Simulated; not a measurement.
## MgCl2 (model structure): convergence and level of theory in optics

Aim: to see which settings the spectrum of MgCl2 (model structure) depends on, and what each costs. The cell was made here by substitution or stacking, whether or not such a phase is known.

Program: an electronic-structure code. Level of theory: DFT, PBE, plane-wave PAW, default files, scalar-relativistic, independent-particle optical response without local fields. Results are calculated unless marked as measured.

This is a report of a sequence of runs, with most program output left out.

### 1. Set-up

The cell holds 3 atoms: 2 Cl and 1 Mg. Its edges and angles: a = 4.045 Å, b = 4.045 Å, c = 29.505 Å, α = 90.0°, β = 90.0°, γ = 90.0°. All Cd replaced by Mg in a single layer of CdCl2. Vacuum lies along c. The height across the vacuum is the one that the program set for its solve, not the one typed.

### 2. Relaxation

The structure was built or cut out here, so it is relaxed before any spectrum is computed.

This step: DFT, PBE, plane-wave PAW, default files, scalar-relativistic, relaxation.

input.yaml reads:

```yaml
crystal:
  lattice:
    - [4.04544321, 0.0, 0.0]
    - [0.0, 4.04544321, 0.0]
    - [0.0, 0.0, 18.87485745]
  atoms:
    - { symbol: Cl, position: [0.5, 0.0, 0.42443512] }
    - { symbol: Cl, position: [0.0, 0.5, 0.57556488] }
    - { symbol: Mg, position: [0.0, 0.0, 0.5] }
  periodic: [true, true, false]
kpoints:
  mp_grid: { grid: [7, 7, 1] }
scf:
  occupations: { method: fermi_dirac, width: 0.05 }
hamiltonian:
  xc: pbe
  pseudopotentials: { kind: paw }
output:
  forces: true
  stress: true
relax:
  f_tol: 0.02
  max_steps: 50
  cell: {}
```

The run is started by

```sh
> dft run input.yaml --threads 4 --pin off --max-ram 8192MiB --backend cpu --events-out ev --progress --plain --runs-dir out
```

Elapsed: 6.9 s, on 4 threads of Intel Xeon 6975P-C (Granite Rapids), shared host; peak memory 0.69 GiB.

With the open boundary the program solves in a cell lengthened to 29.5 Å along the normal; volumes below are of that cell.

Relaxation path:

```
step  energy less that of the first step (eV)  largest force component (eV/Å)  volume (Å³)
   1                                   0.0000                          0.6754       482.87
   2                                  -0.1102                          0.1311       476.88
   3                                  -0.1209                          0.0462       468.81
   4                                  -0.1250                          0.0590       462.19
   5                                  -0.1291                          0.0069       448.48
  6*                                  -0.1291                          0.0069       448.48
```

Relaxation steps marked * repeat the geometry before them on a plane-wave basis chosen anew for their cell, so energy and pressure can jump there.

Forces are held to the 8 operations that the run works with; a distortion that breaks them can't arise in this run.

| cell as run | before | after | change |
| --- | --- | --- | --- |
| a (Å) | 4.045 | 3.899 | -3.6 % |
| b (Å) | 4.045 | 3.899 | -3.6 % |

The atoms that moved most (Å, along periodic axes as changes of fractional coordinates times the final cell, across vacuum about the mean position):

```csv
atom,dx,dy,dz,length
Cl1,0.000,0.000,0.078,0.078
Cl2,0.000,0.000,-0.078,0.078
```

Final coordinates:

```
Cl Mg
1.0
     3.89873    0.00000    0.00000
     0.00000    3.89873    0.00000
     0.00000    0.00000   29.50511
Cl Mg
2 1
Direct
  0.50000 0.00000 0.27417
  0.00000 0.50000 0.36554
  0.00000 0.00000 0.31986
```

The relaxation ends with a largest force component of 0.0069 eV/Å.

### 3. Spectrum

With the density converged, the vertical transitions are summed over the zone.

This step: DFT, PBE, plane-wave PAW, default files, scalar-relativistic, independent-particle optical response without local fields.

input.yaml reads:

```yaml
crystal:
  lattice:
    - [3.8987323483, 0.0, 0.0]
    - [0.0, 3.8987323483, 0.0]
    - [0.0, 0.0, 17.7]
  atoms:
    - { symbol: Cl, position: [0.5, 0.0, 0.4238429944] }
    - { symbol: Cl, position: [0.0, 0.5, 0.5761570056] }
    - { symbol: Mg, position: [0.0, 0.0, 0.5] }
kpoints:
  mp_grid: { grid: [7, 7, 1] }
scf:
  occupations: { method: fixed }
hamiltonian:
  xc: pbe
  pseudopotentials: { kind: paw }
output:
  optics:
    e_range: [0, 10]
    de: 0.05
    sigma: 0.15
    nscf_kmesh: { grid: [12, 12, 1] }
    bands: { spectra_wanted_up_to: 10 }
```

Wall time 9 s (4 threads); peak memory 0.82 GiB; 33 s of CPU time.

Read-outs, printed or worked out from the files:

* static polarisability along x: 0.7769 Å
* onset (0.5 % absorbance, or the direct gap if higher): 5.389 eV
* strongest absorbance peak: 9.208 eV
* peak absorbance: 11.23 %
* least direct gap on the mesh: 5.389 eV
* bands summed: 31
* spectra valid up to: 13.97 eV
* program's estimate of the k-sum error in Im epsilon: 1 %
* electrons in the f-sum: 10.46

Absorbance of the free sheet, E ∥ x or y against photon energy; read off at these points:

| photon energy (eV) | absorbance of the free sheet, E ∥ x or y (%) |
| --- | --- |
| 5.000 | 1.4e-4 |
| 5.250 | 0.107 |
| 5.500 | 0.869 |
| 5.750 | 0.927 |
| 6.000 | 0.880 |
| 6.250 | 0.899 |
| 6.500 | 1.41 |
| 6.750 | 2.35 |
| 7.000 | 2.56 |
| 7.250 | 3.06 |
| 7.500 | 4.83 |
| 7.750 | 8.02 |
| 8.000 | 9.29 |
| 8.050 | 9.37 |
| 8.250 | 8.92 |
| 8.500 | 7.23 |
| 8.750 | 7.14 |
| 9.000 | 8.86 |
| 9.200 | 11.2 |
| 9.250 | 11.0 |
| 9.500 | 6.50 |
| 9.750 | 6.98 |
| 10.000 | 9.14 |

### 4. Functional LDA

The cell stays as it is, so only the potential changes with the functional.

This step: DFT, LDA, plane-wave PAW, default files, scalar-relativistic, independent-particle optical response without local fields.

Changes to input.yaml since step 3:

```diff
@@ -14,3 +14,3 @@
 hamiltonian:
-  xc: pbe
+  xc: lda
   pseudopotentials: { kind: paw }
```

It took 9.4 s on 4 threads; peak memory 0.81 GiB.

Numbers from this step:

| Item | Value |
| --- | --- |
| static polarisability along x | 0.8242 Å |
| onset (0.5 % absorbance, or the direct gap if higher) | 5.097 eV |
| strongest absorbance peak | 9.001 eV |
| peak absorbance | 11.35 % |
| least direct gap on the mesh | 5.097 eV |
| spectra valid up to | 13.84 eV |
| program's estimate of the k-sum error in Im epsilon | 0.05 % |
| electrons in the f-sum | 10.55 |

The runs together. Table of absorbance of the free sheet by photon energy; read off at these points:

```
photon energy (eV)  base run (%)  functional LDA (%)
             4.750             0              5.6e-4
             5.000        1.4e-4               0.194
             5.250         0.107               0.981
             5.500         0.869               0.975
             5.750         0.927               0.934
             6.000         0.880               0.959
             6.250         0.899                1.60
             6.500          1.41                2.46
             6.750          2.35                2.68
             7.000          2.56                3.27
             7.250          3.06                5.51
             7.500          4.83                8.47
             7.750          8.02                9.50
             7.800          8.37                9.52
             8.000          9.29                9.02
             8.050          9.37                8.72
             8.250          8.92                6.97
             8.500          7.23                6.95
             8.750          7.14                8.88
             9.000          8.86                11.3
             9.200          11.2                7.96
             9.250          11.0                6.64
             9.500          6.50                5.81
             9.750          6.98                8.67
            10.000          9.14                10.8
```

The static polarisability goes from 0.777 to 0.824 Å, the least direct gap goes from 5.39 to 5.10 eV and the onset goes from 5.39 to 5.10 eV, at about the same cost.

### 5. Spin-orbit coupling

Does spin-orbit coupling matter here? It needs spinor wave functions, so it costs several times more.

This step: DFT, PBE, plane-wave PAW, default files, with spin-orbit coupling, independent-particle optical response without local fields.

Changes to input.yaml since step 4:

```diff
@@ -14,4 +14,7 @@
 hamiltonian:
-  xc: lda
-  pseudopotentials: { kind: paw }
+  xc: pbe
+  pseudopotentials: { kind: paw_fr }
+magnetization:
+  noncollinear: true
+  spin_orbit: true
 output:
```

It took 44 s on 4 threads; peak memory 1.7 GiB; 2.8 min of CPU time.

This step gave:

* static polarisability along x: 0.7771 Å
* onset (0.5 % absorbance, or the direct gap if higher): 5.376 eV
* strongest absorbance peak: 9.206 eV
* peak absorbance: 11.18 %
* least direct gap on the mesh: 5.369 eV
* bands summed: 60
* spectra valid up to: 13.78 eV
* program's estimate of the k-sum error in Im epsilon: 0.94 %
* electrons in the f-sum: 10.31

The runs together. Absorbance of the free sheet against photon energy; read off at these points:

```csv
photon energy (eV),base run (%),spin-orbit coupling (%)
5.000,1.4e-4,2.0e-4
5.250,0.107,0.117
5.500,0.869,0.872
5.750,0.927,0.925
6.000,0.880,0.879
6.250,0.899,0.897
6.500,1.41,1.41
6.750,2.35,2.35
7.000,2.56,2.56
7.250,3.06,3.07
7.500,4.83,4.87
7.750,8.02,8.01
8.000,9.29,9.25
8.050,9.37,9.35
8.250,8.92,8.92
8.500,7.23,7.25
8.750,7.14,7.12
9.000,8.86,8.88
9.200,11.2,11.2
9.250,11.0,11.0
9.500,6.50,6.54
9.750,6.98,6.98
10.000,9.14,9.16
```

The static polarisability stays at 0.777 Å, the least direct gap goes from 5.39 to 5.37 eV and the onset goes from 5.39 to 5.38 eV, at 4.9 times the base run's time.

### 6. A changed input

In this try the input is made faulty on purpose, to show what that does.

This step: DFT, PBE, plane-wave PAW, default files, scalar-relativistic, independent-particle optical response without local fields.

input.yaml, the sections that differ from step 5:

```yaml
scf:
  occupations: { method: fixed }
  max_iter: 60
hamiltonian:
  xc: pbe
  pseudopotentials: { kind: paw }
output:
  optics:
    e_range: [0, 10]
    de: 0.05
    sigma: 0.15
    nscf_kmesh: { grid: [12, 12, 1] }
    bands: { spectra_wanted_up_to: 10 }
    scheme: cold
# crystal, kpoints: as in step 5
# magnetization: removed
```

The job ended after 0.02 s (4 threads; peak memory 0.033 GiB).

The run ended with an error.

The fault put into the input: cold smearing asked as the line shape (output.optics.scheme = "cold").

The cure is to go back to the base run's input.

### 7. Scissors of 1.5 eV

The gap is opened by hand; the transitions move up and the static response falls.

Changes to input.yaml since step 6:

```diff
@@ -13,3 +13,2 @@
   occupations: { method: fixed }
-  max_iter: 60
 hamiltonian:
@@ -22,4 +21,4 @@
     sigma: 0.15
+    scissors: 1.5
     nscf_kmesh: { grid: [12, 12, 1] }
     bands: { spectra_wanted_up_to: 10 }
-    scheme: cold
```

The job ended after 8.2 s (4 threads; peak memory 0.77 GiB).

Numbers from this step:

* static polarisability along x: 0.6755 Å
* onset (0.5 % absorbance, or the direct gap if higher): 6.889 eV
* strongest absorbance peak: 9.553 eV
* peak absorbance: 10.91 %
* least direct gap on the mesh: 6.889 eV
* bands summed: 26
* spectra valid up to: 13.18 eV
* program's estimate of the k-sum error in Im epsilon: 0.93 %
* electrons in the f-sum: 9.269

The absorbance of the free sheet has structure finer than the step of the table below, so its rows give means over 0.5 eV, whole bins alone (the curve runs from 0 to 10 eV). Peaks (eV: height): base run 8.05: 9.37, 9.20: 11.2; scissors of 1.5 eV 9.55: 10.9.

The runs together. Table of absorbance of the free sheet by photon energy; means over each step:

```csv
photon energy (eV),base run (%),scissors of 1.5 eV (%)
4.5,0,0
5.0,0.0114,0
5.5,0.710,0
6.0,0.893,0
6.5,1.51,0.0147
7.0,2.61,0.900
7.5,5.14,1.11
8.0,8.97,1.85
8.5,7.57,3.15
9.0,9.11,6.08
9.5,7.58,10.5
```

The static polarisability goes from 0.777 to 0.676 Å, the least direct gap goes from 5.39 to 6.89 eV and the onset goes from 5.39 to 6.89 eV, at about the same cost.

### 8. Sum at the mesh points, 12×12×1

Without k·p interpolation the sum runs over the mesh points alone, as most programs do it; it is cheaper and noisier.

Changes to input.yaml since step 7:

```diff
@@ -21,4 +21,4 @@
     sigma: 0.15
-    scissors: 1.5
     nscf_kmesh: { grid: [12, 12, 1] }
+    kdotp_interpolation: "off"
     bands: { spectra_wanted_up_to: 10 }
```

Wall time 5.8 s (4 threads); peak memory 0.65 GiB.

Read-outs, printed or worked out from the files:

| Item | Value |
| --- | --- |
| static polarisability along x | 0.7772 Å |
| least direct gap on the mesh | 5.389 eV |
| bands summed | 31 |
| spectra valid up to | 14.02 eV |
| electrons in the f-sum | 10.47 |

The sum runs over mesh points 0.13 Å⁻¹ apart with no interpolation, so peaks are partly noise of the mesh and static values carry its error.

The absorbance of the free sheet has structure finer than the step of the table below, so its rows give means over 0.5 eV, whole bins alone (the curve runs from 0 to 10 eV). Peaks (eV: height): base run 8.05: 9.37, 9.20: 11.2; sum at the mesh points, 12×12×1 8.25: 9.88, 9.20: 11.0.

The runs together. The absorbance of the free sheet by photon energy; means over each step:

```csv
photon energy (eV),base run (%),"sum at the mesh points, 12×12×1 (%)"
4.5,0,0
5.0,0.0114,0.0125
5.5,0.710,0.717
6.0,0.893,0.885
6.5,1.51,1.47
7.0,2.61,2.62
7.5,5.14,5.17
8.0,8.97,9.01
8.5,7.57,7.40
9.0,9.11,9.27
9.5,7.58,7.52
```

The static polarisability stays at 0.777 Å and the least direct gap stays at 5.39 eV, in 65 % of the base run's time.

### 9. Cost and result

Missteps, static runs and runs along another axis are left out of this table.

Times are for 4 threads of Intel Xeon 6975P-C (Granite Rapids), shared host. The runs compared:

```csv
no.,run,static polarisability along x (Å),least direct gap on the mesh (eV),time,memory (GiB)
1,spectrum,0.7769,5.389,9 s,0.82
2,functional LDA,0.8242,5.097,9.4 s,0.81
3,spin-orbit coupling,0.7771,5.369,44 s,1.7
4,scissors of 1.5 eV,0.6755,6.889,8.2 s,0.77
5,"sum at the mesh points, 12×12×1 (k not converged)",0.7772,5.389,5.8 s,0.65
```

### 10. Results

```json
{
  "static polarisability along x": "0.777 Å",
  "onset (0.5 % absorbance, or the direct gap if higher)": "5.39 eV",
  "strongest absorbance peak": "9.21 eV",
  "peak absorbance": "11.2 %"
}
```

**Reading.** The static polarisability, missteps apart, moves most in “scissors of 1.5 eV” (-13 %) and “functional LDA” (+6 %). It changes by under 1 % in “sum at the mesh points, 12×12×1” and “spin-orbit coupling”. In the base run the highest peak of the absorbance is 11.2 % of normally incident light, at 9.21 eV (E ∥ x, up to 10 eV). Across the runs of step 9 the static polarisability along x runs from 0.676 Å (scissors of 1.5 eV) to 0.824 Å (functional LDA), while the wall time spans a factor of 7.5. Excitons and phonon-assisted transitions are missing, and so are local fields; PBE gaps are as a rule too small, which pulls the onset down and the polarisability up. In the base run ε includes the program's bounded estimate of what the bands above those summed add. In the base run the cell is 17.7 Å high, and the in-plane polarisability is (ε − 1) times that height over 4π; a run in another cell uses its own height.

[Logs are printed without paths, hosts, clocks, repeated set-up lines and the standing remarks that a program may print on its own settings, such as how far it seeks lower states.]

[Hosts, paths, dates, database ids (printed as entryN), source tags and the programs' standing remarks are cut or masked in the printed files.]
